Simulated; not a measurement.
# How many bands does the GW gap of HfSiO4 (Hafnon) need?

Wanted: a G0W0 gap for HfSiO4 (Hafnon) that is converged in bands and cutoff, or an estimate of the limit.

Main program and level: unnamed code; G0W0 on PBE, plane waves, PAW; PAW set soft_1.

## Step 1: The structure

The structure is tetragonal, space group I4_1/amd (No. 141). Conventional cell: a = 6.572 Å, b = 6.572 Å, c = 5.963 Å, α = 90.00°, β = 90.00°, γ = 90.00°. Nearest to Hf lie 8 O at 2.11 to 2.26 Å. Nearest to Si lie 4 O at 1.62 Å. Nearest to O lie 1 Si at 1.62 Å and 2 Hf at 2.11 to 2.26 Å. Farther neighbours and most contacts between anions are not listed.

The cell and positions come from the Crystallography Open Database and are kept as given unless a step says otherwise. Spin-orbit coupling is left out unless a step names it.

## Step 2: 116 empty bands, screening to 54 eV

G0W0 replaces the xc potential by the self-energy, built once from these orbitals. Only a window of levels is corrected, while the sums run over the empty bands that the input names. This step takes PAW set soft_1 files.

File input.yaml:

```yaml
crystal:
  lattice:
    - [-3.28625, 3.28625, 2.9816]
    - [3.28625, -3.28625, 2.9816]
    - [3.28625, 3.28625, -2.9816]
  atoms:
    - { symbol: Hf, position: [0.75, 0.25, 0.5] }
    - { symbol: Hf, position: [0.0, 0.0, 0.0] }
    - { symbol: Si, position: [0.25, 0.75, 0.5] }
    - { symbol: Si, position: [0.5, 0.5, 0.0] }
    - { symbol: O, position: [0.1353, 0.3198, 0.8155] }
    - { symbol: O, position: [0.0698, 0.7543, 0.6845] }
    - { symbol: O, position: [0.5043, 0.3198, 0.1845] }
    - { symbol: O, position: [0.0698, 0.3853, 0.3155] }
    - { symbol: O, position: [0.6147, 0.9302, 0.6845] }
    - { symbol: O, position: [0.6802, 0.8647, 0.1845] }
    - { symbol: O, position: [0.2457, 0.9302, 0.3155] }
    - { symbol: O, position: [0.6802, 0.4957, 0.8155] }
kpoints:
  mp_grid: { grid: [4, 4, 4] }
hamiltonian:
  xc: pbe
  pseudopotentials: { kind: paw, paw: { folder: soft_1 } }
scf:
  occupations: { method: fixed }
gw:
  n_empty_bands: 116
  ecut_chi: 54
  qp_bands: [v4, c4]
  qp_kpoints: band_edges
  screening: { model: contour_deformation }
```

The run is started by

```sh
dft run input.yaml --threads 4 --pin off --max-ram 138240MiB --backend cuda --events-out ev --progress --plain --runs-dir out --devices 1 --max-vram 26GiB
```

Numbers of over 12 decimals in the logs are rounded to 6 here.

Log:

```text
GPUs: using 1 of 1 available (devices: 1).
Engine: dft, x86_64-unknown-linux-gnu
Pseudopotentials: kind: paw
Pseudopotential: Hf, paw, valence charge 26, recommended cutoff 420 eV (normal), soft_1/Hf.paw
Pseudopotential: Si, paw, valence charge 4, recommended cutoff 420 eV (normal), soft_1/Si.paw
Pseudopotential: O, paw, valence charge 6, recommended cutoff 420 eV (normal), soft_1/O.paw
Functional definition: PBE
  parameter kappa = 0.804
  parameter beta = 0.066725
  exchange = pbe_x(kappa = kappa, mu = beta*pi^2/3)
  correlation = pbe_c(beta = beta)
device memory: the entry about to start is reckoned to put 4.3 GiB on a device that reports 48.3 GiB free (of which the cap on the GPU budget leaves the run 26.0 GiB)
GPU FFT provider: cuFFT
GPU libraries: cuBLAS 13.8.2, cuFFT 12.4.0, cuSOLVER 12.3.4
Crystal: 12 atoms, lattice volume = 128.798 Å³
Basis set: ecut = 420 eV, 2513 PW (Γ)
Bands: 66, of which v1, the nominal top of the filled ones, is band 54 counted from 1 (53 counted from 0)
Symmetry: 16 space group operations
Space group: I41/amd (ITA 141), of the structure as read, at distance tolerance 5.1e-5 Å
k-points: 13 of 64
Non-local potential: Hf, projectors of the file, l = 0: 3, l = 1: 2, l = 2: 2, l = 3: 3
Non-local potential: Si, projectors of the file, l = 0: 2, l = 1: 2, l = 2: 1
Non-local potential: O, projectors of the file, l = 0: 2, l = 1: 2, l = 2: 1
PAW form: soft (Blöchl's): semilocal exchange-correlation on the pseudo side does not see the compensation charge
PAW one-centre angular grid: Hf, 590 points (default); XC on 64 Gauss nodes
PAW one-centre angular grid: Si, 110 points (default); XC on 64 Gauss nodes
PAW one-centre angular grid: O, 110 points (default); XC on 64 Gauss nodes
Initial density: superposition of atomic densities (chi_scale 0.1, normalization cell, long waves kept (reshape's long-wave potential 0.03 eV rms))
Initial wavefunctions: pseudopotential atomic-orbital guess
GPU buffer pool allocated for 64000 grid points (all kernels)
GPU transforms: local potential and band sums: pruned to the plane-wave sphere, on 40×40×40
Functional: x = pbe(κ = 0.804, μ = 0.219515), c = pbe(β = 0.066725)
SCF iter   1: F=—  HF=-37280.946679 eV  |F-HF|=—  |Δ(HF+E_count)|=         —  Δρ=1.11e-1  dr2=2.33e1  ethr=3.10e-3  ⟨swp⟩=5.0  Hψ=3021  notcnv=0  defer=119
preconditioner: auto → Resta (q_TF=auto, 2.649 Å⁻¹)  ε∞=4.8  [insulator: Δε(μ)=3.444 eV  Ē_g=16.031 eV  n_scr=42 (ndim 8)  ℏωp=31.4 eV  f_vac=0.000  ε∞_Penn≈4.8]
SCF iter   2: F=—  HF=-37274.931844 eV  |F-HF|=—  |Δ(HF+E_count)|=    6.01e0  Δρ=5.10e-2  dr2=4.51e0  ethr=3.10e-3  ⟨swp⟩=3.0  Hψ=1817  notcnv=0  defer=123
SCF iter   3: F=—  HF=-37273.696013 eV  |F-HF|=—  |Δ(HF+E_count)|=    1.24e0  Δρ=2.44e-2  dr2=6.97e-1  ethr=3.10e-3  ⟨swp⟩=2.5  Hψ=1447  notcnv=0  defer=119
SCF iter   4: F=—  HF=-37273.314254 eV  |F-HF|=—  |Δ(HF+E_count)|=   3.82e-1  Δρ=1.07e-2  dr2=9.70e-2  ethr=6.46e-4  ⟨swp⟩=2.9  Hψ=1648  notcnv=0  defer=123
SCF iter   5: F=—  HF=-37273.373200 eV  |F-HF|=—  |Δ(HF+E_count)|=   5.89e-2  Δρ=2.68e-3  dr2=1.02e-2  ethr=8.98e-5  ⟨swp⟩=2.0  Hψ=1651  notcnv=0  defer=130
SCF iter   6: F=—  HF=-37273.374869 eV  |F-HF|=—  |Δ(HF+E_count)|=   1.67e-3  Δρ=1.72e-3  dr2=2.32e-3  ethr=9.40e-6  ⟨swp⟩=2.2  Hψ=1463  notcnv=0  defer=130
SCF iter   7: F=—  HF=-37273.374455 eV  |F-HF|=—  |Δ(HF+E_count)|=   4.13e-4  Δρ=5.80e-4  dr2=4.53e-4  ethr=2.15e-6  ⟨swp⟩=2.0  Hψ=1501  notcnv=0  defer=130
SCF iter   8: F=—  HF=-37273.374933 eV  |F-HF|=—  |Δ(HF+E_count)|=   4.78e-4  Δρ=9.31e-5  dr2=1.17e-5  ethr=4.20e-7  ⟨swp⟩=2.0  Hψ=1506  notcnv=0  defer=116
SCF iter   9: F=—  HF=-37273.374948 eV  |F-HF|=—  |Δ(HF+E_count)|=   1.47e-5  Δρ=3.42e-5  dr2=1.51e-6  ethr=1.09e-8  ⟨swp⟩=2.0  Hψ=1534  notcnv=0  defer=65
SCF iter  10: F=-37273.374948 eV  HF=-37273.374948 eV  |F-HF|=8.11e-9  |Δ(HF+E_count)|=   5.87e-8  Δρ=3.50e-6  dr2=1.76e-8  ethr=9.26e-11  ⟨swp⟩=10.5  Hψ=4191  notcnv=0
SCF 1 converged in 10 iterations: F = -37273.374948 eV  dr2 = 1.76e-8
  greatest PAW one-centre occupation: 0.999 electrons in one spin orbital (limit 2), on the Hf atom at site 1 (counted from 0), in its partial waves of l = 0
device memory: the entry about to start is reckoned to put 5.5 GiB (of the 5.6 GiB reckoned in all, the device holds 0.1 GiB already) on a device that reports 48.2 GiB free (of which the cap on the GPU budget leaves the run 26.0 GiB)
NSCF: frozen V_eff on 13 k-points
the band table was solved once the SCF had ended and its energy, with any forces and stress, was formed, with the checks that follow a solve (3393 applications of the Hamiltonian). They found nothing against the state; the energy, forces and stress were not computed again (output.eigenvalues in the input reference)
device memory: the entry about to start is reckoned to put 5.3 GiB on a device that reports 48.3 GiB free (of which the cap on the GPU budget leaves the run 26.0 GiB)
NSCF: frozen V_eff on 13 k-points
G₀W₀ screening: q 1/13
[... further progress lines ...]
device memory: the entry about to start is reckoned to put 1.0 GiB on a device that reports 47.4 GiB free (of which the cap on the GPU budget leaves the run 26.0 GiB)
NSCF: frozen V_eff on 1 k-points
SCF converged after 10 iterations
Free energy (F): -37273.374948 eV
Harris-Foulkes:  -37273.374948 eV  (|F-HF|=8.11e-9)
Internal energy: -37273.374948 eV  (E = F + TS)
E sigma→0 (E₀):  -37273.374948 eV
Fermi energy:    9.442400 eV
--- Per-component energies (eV) ---
  E_band       = -274.576571
  E_kinetic    = 2265.707639
  E_local      = -18426.299312  (includes V_loc(G=0)·N_el)
  E_nonlocal   = 593.294804
  E_hartree    = 8558.108426
  E_xc         = -1223.114673
  E_vxc        = -1342.095228  (∫ρ·V_xc dr)
  E_paw        = -17729.666712  (= ΣΔE_a)
  E_vpaw       = -481.397773  (= ΣTr[D̂ρ^β])
  E_aug_tail   = 0.006530  (compensation charges beyond the density's cutoff)
  E_ewald      = -11311.411650
  E_smearing   = -0.000000  (= −TS)
  E_closure    = -0.000000  (closes the sum)
  Σ components = -37273.374948   (vs F -37273.374948, Δ=0.00e0)
--- Band table (eV; the first three rows and the last of 13) ---
  k-point 0: bands = [... 50 lower, 8.8815, 8.8815, 8.8968, 9.4424, 15.2888, 15.5598, 15.7007, 15.7424, ... 8 higher]
  k-point 1: bands = [... 50 lower, 8.6097, 8.7360, 8.8812, 9.2003, 15.0981, 15.1530, 15.6623, 15.7288, ... 8 higher]
  k-point 2: bands = [... 50 lower, 8.5345, 8.5345, 8.8578, 8.8578, 14.9145, 14.9145, 16.0285, 16.0285, ... 8 higher]
  k-point 12: bands = [... 50 lower, 8.3619, 8.3619, 8.5819, 8.5819, 15.7490, 15.7490, 16.1382, 16.1382, ... 8 higher]
--- G₀W₀: contour deformation, 5 samples at zero and on the imaginary axis and 2 off it, 64 q-points, 116 empty bands' worth ---
  eigenvalues of the whole cell's RPA ε∞ on this k-mesh (on a slab, of 1 + 4πα/V) = 3.7459, 3.7459, 3.9669; static W/v taken at q = 0 is 0.261845
  bands read: the sum over 170 bands ends inside a degenerate multiplet in 1 slot, whose members it reads at an even weight; the widest, k=0: bands 170 to 171 (counted from 1) at 1/2 each
  gw.qp_kpoints: band_edges: 12 of 13 stored k-points solved, in 1 pass; an edge of the gap read off the rows below is read off those points alone
    valence top: of the k-points left out ik 12 came nearest to being solved in a further pass, in band 54 (counted from 1, as in the quasiparticle table): it holds the edge there only if its correction is more favourable than any solved in that band by at least 0.796 eV; those differ by 0.168 eV
    conduction bottom: of the k-points left out ik 12 came nearest to being solved in a further pass, in band 57 (counted from 1, as in the quasiparticle table): it holds the edge there only if its correction is more favourable than any solved in that band by at least 0.804 eV; those differ by 0.691 eV
    ik  band        ε_KS         Σx   Σc(E_QP)       V_xc       Z   E_QP_lin       E_QP  E_QP is
     0    51      8.8815   -26.9861     4.8695   -21.5041  0.7929     8.2653     8.2690  root
     0    52      8.8815   -26.9861     4.8695   -21.5041  0.7929     8.2653     8.2690  root
     0    53      8.8968   -26.3592     5.0817   -20.5255  0.7842     8.1386     8.1449  root
     0    54      9.4424   -26.6162     5.0202   -20.9482  0.7875     8.7903     8.7946  root
     0    55     15.2888   -11.9095    -4.5943   -18.1549  0.8201    16.9685    16.9400  root
     0    56     15.5598   -12.2088    -4.3081   -18.1749  0.8187    17.2458    17.2177  root
     0    57     15.7007    -9.2791    -3.9790   -14.3323  0.8451    16.7827    16.7749  root
     0    58     15.7424   -12.6111    -4.3951   -18.6868  0.8266    17.4494    17.4229  root
     1    51      8.6097   -25.9743     4.8627   -20.4001  0.7874     7.8928     7.8982  root
     1    52      8.7360   -26.6458     4.8306   -21.1918  0.7916     8.1088     8.1126  root
     1    53      8.8812   -26.4360     5.0019   -20.7068  0.7863     8.1483     8.1539  root
     1    54      9.2003   -26.3665     5.0163   -20.6494  0.7867     8.4944     8.4996  root
     1    55     15.0981   -11.5275    -4.4687   -17.5820  0.8245    16.7085    16.6840  root
     1    56     15.1530   -11.1943    -4.2306   -16.9507  0.8268    16.7000    16.6787  root
     1    57     15.6623   -12.1503    -4.2844   -18.0468  0.8300    17.2974    17.2744  root
     1    58     15.7288   -12.0932    -4.3830   -18.1087  0.8290    17.3856    17.3613  root
     2    51      8.5345   -25.9914     4.9702   -20.2590  0.7855     7.7660     7.7724  root
     2    52      8.5345   -25.9914     4.9702   -20.2590  0.7855     7.7660     7.7724  root
     2    53      8.8578   -26.2220     5.0004   -20.4703  0.7859     8.1004     8.1065  root
     2    54      8.8578   -26.2220     5.0004   -20.4703  0.7859     8.1004     8.1065  root
     2    55     14.9145   -10.9846    -4.2714   -16.7501  0.8290    16.4284    16.4085  root
     2    56     14.9145   -10.9846    -4.2714   -16.7501  0.8290    16.4284    16.4085  root
     2    57     16.0285   -11.7020    -4.3685   -17.6779  0.8290    17.6598    17.6359  root
     2    58     16.0285   -11.7020    -4.3685   -17.6779  0.8290    17.6598    17.6359  root
[...]
11    51      8.3700   -26.0791     4.9238   -20.4071  0.7867     7.6157     7.6217  root
    11    52      8.3700   -26.0791     4.9238   -20.4071  0.7867     7.6157     7.6217  root
    11    53      8.6994   -26.2719     4.9344   -20.6064  0.7871     7.9626     7.9683  root
    11    54      8.6994   -26.2719     4.9344   -20.6064  0.7871     7.9626     7.9683  root
    11    55     15.3171   -11.9958    -4.2409   -17.8378  0.8224    16.9428    16.9182  root
    11    56     15.3171   -11.9958    -4.2409   -17.8378  0.8224    16.9428    16.9182  root
    11    57     16.1319   -12.3724    -4.4800   -18.5535  0.8247    17.8614    17.8330  root
    11    58     16.1319   -12.3724    -4.4800   -18.5535  0.8247    17.8614    17.8330  root
```

Run time: 14 s. Hardware: 1 × NVIDIA H100 80GB HBM3 (shared by 3 runs) with 4 threads of AMD EPYC 7R13 (Zen 3), shared host; peak memory 1.2 GiB; 22 s of CPU time.

In the SCF lines HF is the Harris–Foulkes energy and dr2 the Hartree energy of the density residual, in eV; the loop may stop once dr2 is under the threshold and the program's other checks hold. Hψ counts applications of the Hamiltonian.

Numbers from this step:

```
bands summed                                 : 170
RPA ε∞ on this mesh (eigenvalues)            : 3.746, 3.746, 3.967
plane waves in the screening matrix          : 119
q-points in the mesh                         : 64
G0W0 gap on the mesh                         : 7.614 eV
k of the valence top                         : 0, 0, 0
k of the conduction bottom                   : 0, 0, -0.5
starting gap on the mesh                     : 5.472 eV
Z at the valence top                         : 0.7875
Z at the conduction bottom                   : 0.8290
least direct G0W0 gap on the computed points : 7.980 eV
```

The gap on the mesh goes from 5.47 eV to 7.61 eV, a correction of +2.14 eV. Between the two edge states, bare exchange in place of the xc potential would open the gap by 11.43 eV, and correlation takes back 9.29 eV.

## Step 3: 328 empty bands, screening to 108 eV

Another rung: the empty bands reach about as high as the screening cutoff, so the two stay in balance.

Changes to input.yaml since step 2:

```diff
@@ -26,4 +26,4 @@
 gw:
-  n_empty_bands: 116
-  ecut_chi: 54
+  n_empty_bands: 328
+  ecut_chi: 108
   qp_bands: [v4, c4]
```

Log:

```text
GPUs: using 1 of 1 available (devices: 1).
[...]
GPU FFT provider: cuFFT
GPU libraries: cuBLAS 13.8.2, cuFFT 12.4.0, cuSOLVER 12.3.4
Crystal: 12 atoms, lattice volume = 128.798 Å³
Basis set: ecut = 420 eV, 2513 PW (Γ)
Bands: 66, of which v1, the nominal top of the filled ones, is band 54 counted from 1 (53 counted from 0)
Symmetry: 16 space group operations
[...]
k-points: 13 of 64
[...]
GPU buffer pool allocated for 64000 grid points (all kernels)
[...]
SCF iter   1: F=—  HF=-37280.946679 eV  |F-HF|=—  |Δ(HF+E_count)|=         —  Δρ=1.11e-1  dr2=2.33e1  ethr=3.10e-3  ⟨swp⟩=5.0  Hψ=3021  notcnv=0  defer=119
[...]
SCF iter  10: F=-37273.374948 eV  HF=-37273.374948 eV  |F-HF|=8.11e-9  |Δ(HF+E_count)|=   5.87e-8  Δρ=3.50e-6  dr2=1.76e-8  ethr=9.26e-11  ⟨swp⟩=10.5  Hψ=4191  notcnv=0
SCF 1 converged in 10 iterations: F = -37273.374948 eV  dr2 = 1.76e-8
[...]
NSCF: frozen V_eff on 13 k-points
[...]
G₀W₀ screening: q 1/13
[... further progress lines ...]
[...]
SCF converged after 10 iterations
Free energy (F): -37273.374948 eV
[...]
Internal energy: -37273.374948 eV  (E = F + TS)
E sigma→0 (E₀):  -37273.374948 eV
Fermi energy:    9.442400 eV
[...]
--- Band table (eV; the first three rows and the last of 13) ---
  k-point 0: bands = [... 50 lower, 8.8815, 8.8815, 8.8968, 9.4424, 15.2888, 15.5598, 15.7007, 15.7424, ... 8 higher]
  k-point 1: bands = [... 50 lower, 8.6097, 8.7360, 8.8812, 9.2003, 15.0981, 15.1530, 15.6623, 15.7288, ... 8 higher]
  k-point 2: bands = [... 50 lower, 8.5345, 8.5345, 8.8578, 8.8578, 14.9145, 14.9145, 16.0285, 16.0285, ... 8 higher]
  k-point 12: bands = [... 50 lower, 8.3619, 8.3619, 8.5819, 8.5819, 15.7490, 15.7490, 16.1382, 16.1382, ... 8 higher]
[...]
0    51      8.8815   -26.9861     4.5981   -21.5041  0.7857     7.9901     7.9976  root
     0    52      8.8815   -26.9861     4.5981   -21.5041  0.7857     7.9901     7.9976  root
     0    53      8.8968   -26.3592     4.8645   -20.5255  0.7761     7.9172     7.9277  root
     0    54      9.4424   -26.6162     4.7828   -20.9482  0.7789     8.5491     8.5572  root
     0    55     15.2888   -11.9095    -5.0097   -18.1549  0.8140    16.5402    16.5245  root
     0    56     15.5598   -12.2088    -4.7131   -18.1749  0.8120    16.8286    16.8128  root
     0    57     15.7007    -9.2791    -4.1352   -14.3323  0.8400    16.6242    16.6187  root
     0    58     15.7424   -12.6111    -4.7972   -18.6868  0.8203    17.0357    17.0209  root
[...]
11    55     15.3171   -11.9958    -4.6359   -17.8378  0.8160    16.5368    16.5231  root
    11    56     15.3171   -11.9958    -4.6359   -17.8378  0.8160    16.5368    16.5231  root
    11    57     16.1319   -12.3724    -4.8867   -18.5535  0.8185    17.4422    17.4263  root
    11    58     16.1319   -12.3724    -4.8867   -18.5535  0.8185    17.4422    17.4263  root
```

Elapsed: 27 s, on 1 × NVIDIA H100 80GB HBM3 (shared by 3 runs) with 4 threads; peak memory 1.6 GiB.

Numbers from this step:

```
bands summed                                 : 382
RPA ε∞ on this mesh (eigenvalues)            : 3.697, 3.697, 3.904
plane waves in the screening matrix          : 345
q-points in the mesh                         : 64
G0W0 gap on the mesh                         : 7.472 eV
k of the valence top                         : 0, 0, 0
k of the conduction bottom                   : 0, 0, -0.5
starting gap on the mesh                     : 5.472 eV
Z at the valence top                         : 0.7789
Z at the conduction bottom                   : 0.8236
least direct G0W0 gap on the computed points : 7.966 eV
```

Against the run with 4×4×4 mesh, 116 empty bands, screening to 54 eV, PAW set soft_1 files, the gap moves by −0.14 eV.

## Step 4: 706 empty bands, screening to 180 eV

Changes to input.yaml since step 3:

```diff
@@ -26,4 +26,4 @@
 gw:
-  n_empty_bands: 328
-  ecut_chi: 108
+  n_empty_bands: 706
+  ecut_chi: 180.0
   qp_bands: [v4, c4]
```

Log:

```text
GPUs: using 1 of 1 available (devices: 1).
[...]
GPU FFT provider: cuFFT
GPU libraries: cuBLAS 13.8.2, cuFFT 12.4.0, cuSOLVER 12.3.4
Crystal: 12 atoms, lattice volume = 128.798 Å³
Basis set: ecut = 420 eV, 2513 PW (Γ)
Bands: 66, of which v1, the nominal top of the filled ones, is band 54 counted from 1 (53 counted from 0)
Symmetry: 16 space group operations
[...]
k-points: 13 of 64
[...]
0    58     15.7424   -12.6111    -4.9880   -18.6868  0.8187    16.8406    16.8300  root
[...]
11    55     15.3171   -11.9958    -4.8174   -17.8378  0.8144    16.3514    16.3416  root
    11    56     15.3171   -11.9958    -4.8174   -17.8378  0.8144    16.3514    16.3416  root
    11    57     16.1319   -12.3724    -5.0774   -18.5535  0.8169    17.2470    17.2356  root
    11    58     16.1319   -12.3724    -5.0774   -18.5535  0.8169    17.2470    17.2356  root
[key lines of the parts left out:]
SCF converged after 10 iterations
Free energy (F): -37273.374948 eV
Fermi energy:    9.442400 eV
```

Wall time 50 s (1 × NVIDIA H100 80GB HBM3 (shared by 3 runs) with 4 threads); peak memory 2.7 GiB; 83 s of CPU time.

Numbers from this step:

```
bands summed                                 : 760
RPA ε∞ on this mesh (eigenvalues)            : 3.681, 3.681, 3.883
plane waves in the screening matrix          : 679
G0W0 gap on the mesh                         : 7.555 eV
k of the valence top                         : 0, 0, 0
k of the conduction bottom                   : 0, 0, -0.5
starting gap on the mesh                     : 5.472 eV
least direct G0W0 gap on the computed points : 8.033 eV
```

Against the run with 4×4×4 mesh, 328 empty bands, screening to 108 eV, PAW set soft_1 files, the gap moves by +0.08 eV.

[end of part 1 of 2]

[Paths, hosts, dates, memory and timing lines, banners, echoed tables and standing remarks are left out of the program output.]

[Logs are printed without paths, hosts, clocks, repeated set-up lines and the standing remarks that a program may print on its own settings, such as how far it seeks lower states.]

[Runs of the session that timed out or met a known fault of the program may be left out.]

[Cells called generated may have been cut or substituted from an entry of the Crystallography Open Database or the Materials Project.]

[Hosts, paths, dates, database ids (printed as entryN), source tags and the programs' standing remarks are cut or masked in the printed files.]
